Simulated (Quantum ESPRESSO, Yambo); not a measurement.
# CaS (Oldhamite): G0W0 with Yambo, start to end, part 3 of 3

Aim: the G0W0 gap of CaS (Oldhamite) on PBE, step by step.

Quantum ESPRESSO 7.5 and Yambo 5.3.0; PBE and many-body steps on it, plane waves. Known limits of the many-body steps: not at the basis limit; coarse k mesh.

So far. Step 3 (Bands along the symmetry lines): The gap is 2.353 eV, as in the run before at this level. Step 4 (Empty states on the mesh, 4×4×4 mesh, 112 bands): On this mesh the gap is 2.353 eV.

The database entry behind the starting cell differs from later determinations by our own check (0.1 to 0.3 % short, probably kX units), so it need not match the best structure at ambient conditions.

### 6. Screening and self-energy, 4×4×4 mesh, 112 bands, screening to 163.3 eV

Now the one-shot GW correction: screening in the RPA, then the self-energy of the levels asked for.

This step: G0W0 on PBE, plane waves, norm-conserving pseudopotentials.

File gw1.in:

```
HF_and_locXC
gw0
dyson
ppa
em1d
rim_cut
RandQpts= 1000000
RandGvec= 1 RL
EXXRLvcs= 56 Ry
VXCRLvcs= 224 Ry
Chimod= "HARTREE"
% BndsRnXp
 1 | 112 |
%
NGsBlkXp= 12 Ry
% LongDrXp
 1 | 1 | 1 |
%
% GbndRnge
 1 | 112 |
%
DysSolver= "n"
ExtendOut
PPAPntXp= 27.21138 eV
% QPkrange
 1 | 1 | 7 | 10 |
 7 | 7 | 7 | 10 |
%
```

Launch:

```
$ OMP_NUM_THREADS=1 mpirun -n 4 yambo -F gw1.in -J gw1 -C gw1 > gw1.log
```

The log of the run:

```text
 Yambo, version 5.3.0

 [02] CORE Variables Setup
 =========================

  [... cell, symmetries and grids as in the set-up ...]

  [02.05] Energies & Occupations
  ==============================

  [X] === General ===
  [X] Electronic Temperature                        :  0.000000  0.000000 [eV K]
  [X] Bosonic    Temperature                        :  0.000000  0.000000 [eV K]
  [X] Finite Temperature mode                       : no
  [X] El. density                                   :  0.34814E+24 [cm-3]
  [X] Fermi Level                                   :  6.089354 [eV]

  [X] === Gaps and Widths ===
  [X] Conduction Band Min                           :  2.353334 [eV]
  [X] Valence Band Max                              :  0.000000 [eV]
  [X] Filled Bands                                  :   8
  [X] Empty Bands                                   :    9  112
  [X] Direct Gap                                    :  3.162367 [eV]
  [X] Direct Gap localized at k                     :   7
  [X] Indirect Gap                                  :  2.353334 [eV]
  [X] Indirect Gap between kpts                     :   1   7
  [X] Last valence band width                       :  1.553289 [eV]
  [X] 1st conduction band width                     :  2.871780 [eV]

 [03] Transferred momenta grid and indexing
 ==========================================

 IBZ Q-points                                      :   8
 BZ  Q-points                                      :   64

 K/Q-points units:
 rlu = crystal or reduced units; cc = cartesian coordinates; iku = interal k-units

 Q [1]          [rlu]:  0.000000  0.000000  0.000000
 Q [2]          [rlu]: -0.43180E-17 -0.43180E-17  0.25000
 Q [3]          [rlu]:  0.86360E-17  0.86360E-17 -0.50000
 Q [4]          [rlu]: -0.84681E-17  0.25000      0.25000
 Q [5]          [rlu]:  0.13178E-16  0.25000      0.50000
 Q [6]          [rlu]:  0.86360E-17  0.25000     -0.25000
 Q [7]          [rlu]:  0.16936E-16 -0.50000     -0.50000
 Q [8]          [rlu]:  0.250000 -0.500000 -0.250000

 [04] Coloumb potential Random Integration (RIM)
 ===============================================

  [04.01] RIM initialization
  ==========================

  * Diagonal components only detected *

  8 x (sBL volume)        :  0.099975 [a.u.]
  sBZ random points       :  1000000
  Points outside the sBZ  :   7996195
  RL volume               :  0.799802 [a.u.]
  Integrated volume       :  0.800182 [a.u.]

  [04.02] RIM integrals
  =====================

  Gamma point sphere radius             :  0.084188 [a.u.]
  Points outside the sphere             :   799659
  [Int_sBZ(q=0) 1/q^2]*(Vol_sBZ)^(-1/3) =:  7.764404
                                 should be <:  7.795600

  Summary of Coulomb integrals for non-metallic bands |Q|[au] RIM/Bare

  Q [1] 0.100000E-4 0.995998 * Q [2] 0.253206 1.064860
  Q [4] 0.292378 1.063731 * Q [6] 0.413484 1.026772
  Q [5] 0.484853 1.019350 * Q [3] 0.506413 1.017217
  Q [7] 0.584755 1.013507 * Q [8] 0.653776 1.010541

 [05] Dipoles
 ============

  [05.01] Setup: observables and procedures
  =========================================

 [06] Dynamic Dielectric Matrix (PPA)
 ====================================

 [WR./gw1//ndb.pp]---------------------------------------------------------------
  Brillouin Zone Q/K grids (IBZ/BZ)                :    8   64    8   64
  RL vectors                                       :  2733 [WF]
  Coulomb cutoff potential                         : none
  Electronic Temperature                           :  0.000000 [K]
  Bosonic    Temperature                           :  0.000000 [K]
  PPA    diel. fun.  energies                      : Perdew, Burke & Ernzerhof(X)+Perdew, Burke & Ernzerhof(C)
  wavefunctions                                    : Perdew, Burke & Ernzerhof(X)+Perdew, Burke & Ernzerhof(C)
  Global Gauge                                     : length
  X matrix size                                    :  259
  X band range                                     :    1  112
  X e/h energy range                               : -1.000000 -1.000000 [eV]
  X Time ordering                                  : R
  X Hxc Kernel                                     : HARTREE
  X Drude frequency                                :  0.000000  0.000000
  X poles                                          :  100.0000 [o/o]
  RL vectors in the sum                            :  2733
  [r,Vnl] included                                 : yes
  Field direction                                  :  0.577350E-5  0.577350E-5  0.577350E-5
  BZ energy Double Grid                            : no
  BZ energy DbGd points                            : 0
  BZ Q point size factor                           : -1.000000
  X Optical Averaged directions                    : none

 [07] Local Exchange-Correlation + Non-Local Fock
 ================================================

 [VXC] Plane waves :  17477
 [EXS] Plane waves :  2229

 QP @ state[ 1 ] K range:  1  1
 QP @ state[ 1 ] b range:   7  10
 QP @ state[ 2 ] K range:   7   7
 QP @ state[ 2 ] b range:   7  10

 [xc] Functional : Perdew, Burke & Ernzerhof(X)+Perdew, Burke & Ernzerhof(C)
 [xc] LIBXC used to calculate xc functional
  PP Number of Atomic Species                      :  2
  NLCC RL compoments                               :  17477
  PP Number of Atomic Species                      :  2
  NLCC RL compoments                               :  17477

 [xc] E_xc :  -7.463491 [Ha]
      E_xc :  -14.92698 [Ry]

  Local XC kind (lXC) : Perdew, Burke & Ernzerhof(X)+Perdew, Burke & Ernzerhof(C)
  Non-Local XC kind (nlXC) : Hartree-Fock

  Corrections @ K [1] :  [eV]
 <7|nlXC|7> = -16.09662 -0.87232E-17 <7|lXC|7> = -13.12456 -0.28323E-15
 <8|nlXC|8> = -16.09665  0.11631E-17 <8|lXC|8> = -13.12456  0.37763E-15
 <9|nlXC|9> = -6.218932 -0.76015E-18 <9|lXC|9> = -12.19887  0.18882E-15
 <10|nlXC|10> = -6.219184  0.36162E-18 <10|lXC|10> = -12.19887 -0.18882E-15

  Corrections @ K [7] :  [eV]
 <7|nlXC|7> = -15.98507  0.10814E-16 <7|lXC|7> = -12.64876  0.94408E-16
 <8|nlXC|8> = -15.98516  0.22377E-16 <8|lXC|8> = -12.64876  0.18882E-15
 <9|nlXC|9> = -5.457275 -0.65148E-18 <9|lXC|9> = -10.19978  0.18882E-15
 <10|nlXC|10> = -8.159716  0.65391E-18 <10|lXC|10> = -15.05940 -0.94408E-16

 [08] Dyson equation: Newton solver
 ==================================

  [08.01] G0W0 (W PPA)
  ====================

  [  GW  ] Bands range     :    1  112
  [GW/PPA] G damping       :  0.100000 [eV]

  QP @ state[ 1 ] K range:  1  1
  QP @ state[ 1 ] b range:   7  10
  QP @ state[ 2 ] K range:   7   7
  QP @ state[ 2 ] b range:   7  10

   Sc/G bands                                       :    1  112
   Sc/G damping                                     :  0.100000 ev
   Sc bands terminator                              : no
   Sx RL components                                 :  2229

   QP @ state[ 1 ] K range                          :  1  1
   QP @ state[ 1 ] b range                          :   7  10
   QP @ state[ 2 ] K range                          :   7   7
   QP @ state[ 2 ] b range                          :   7  10
   GF energies kind                                 : Perdew, Burke & Ernzerhof(X)+Perdew, Burke & Ernzerhof(C)
   GF WF`s kind                                     : Perdew, Burke & Ernzerhof(X)+Perdew, Burke & Ernzerhof(C)
   Xs energies kind                                 : Perdew, Burke & Ernzerhof(X)+Perdew, Burke & Ernzerhof(C)
   Xs WF`s kind                                     : Perdew, Burke & Ernzerhof(X)+Perdew, Burke & Ernzerhof(C)

 [11] Game Over & Game summary
```

Numbers from this step:

| Quantity | Value |
| --- | --- |
| G0W0 gap on the points computed | 4.235 eV |
| starting gap on the mesh | 2.353 eV |
| k of the valence top | 0, 0, 0 |
| k of the conduction bottom | 0, -0.5, -0.5 |
| least direct G0W0 gap on the computed points | 5.142 eV |
| Z at the valence top | 0.7895 |
| Z at the conduction bottom | 0.8251 |

The gap on the mesh goes from 2.35 eV to 4.23 eV, a correction of +1.88 eV.

Limits: finite bands, cutoff and mesh; coarse k mesh. v1 is the top filled band, c1 the lowest empty one. The levels before and after the correction (eV, zero at the valence-band top of each column):

```
           conduction bottom  valence top
Kohn-Sham               2.35         0.00
     G0W0               4.23         0.00
```

```
                         level  energy (eV)
Kohn-Sham              Γ v2-v1        0.000
Kohn-Sham              Γ c1-c2        4.163
Kohn-Sham  (0 -0.5 -0.5) v2-v1       -0.809
Kohn-Sham     (0 -0.5 -0.5) c1        2.353
Kohn-Sham     (0 -0.5 -0.5) c2        5.600
     G0W0              Γ v2-v1        0.000
     G0W0              Γ c1-c2        6.569
     G0W0  (0 -0.5 -0.5) v2-v1       -0.907
     G0W0     (0 -0.5 -0.5) c1        4.235
     G0W0     (0 -0.5 -0.5) c2        8.588
```

### 7. Where the time went

Times are wall times on the hardware named with each run, good to a factor of about two.

```
                          step   time  memory (GiB)
                  ground state  3.4 s          0.21
bands along the symmetry lines  3.6 s          0.19
      empty states on the mesh  4.6 s          0.27
```

### 8. Outcome

| Quantity | Value |
| --- | --- |
| PBE gap | 2.35 eV, indirect |
| G0W0 gap on the mesh | 4.23 eV |
| GW settings | 4×4×4 mesh, 112 bands, screening to 163.3 eV, Godby-Needs plasmon pole |
| known limits | not at the basis limit; coarse k mesh |

G0W0 moves the gap on the mesh from 2.35 eV to 4.23 eV (+1.88 eV), with Z of 0.79 and 0.83 at the edges. Only 2 of the mesh's irreducible points were corrected, so a valley elsewhere could overtake. The dearest step here is «screening and self-energy». Bands and cutoff are finite, so the gap is not at the basis limit. The miss can reach some tenths of an eV and take either sign; the mesh is an error of its own. In the G0W0 run levels were corrected at 2 k points alone, so a gap called «on the mesh» is the least over those, and an edge elsewhere would be missed. The 4×4×4 mesh is coarse for this cell, which bears on the long-range parts of exchange and screening.

[Paths, hosts, dates, memory and timing lines, banners, echoed tables and standing remarks are left out of the program output.]

[Logs are printed without paths, hosts, clocks, repeated set-up lines and the standing remarks that a program may print on its own settings, such as how far it seeks lower states.]

[Runs of the session that timed out or met a known fault of the program may be left out.]

[Hosts, paths, dates, database ids (printed as entryN), source tags and the programs' standing remarks are cut or masked in the printed files.]
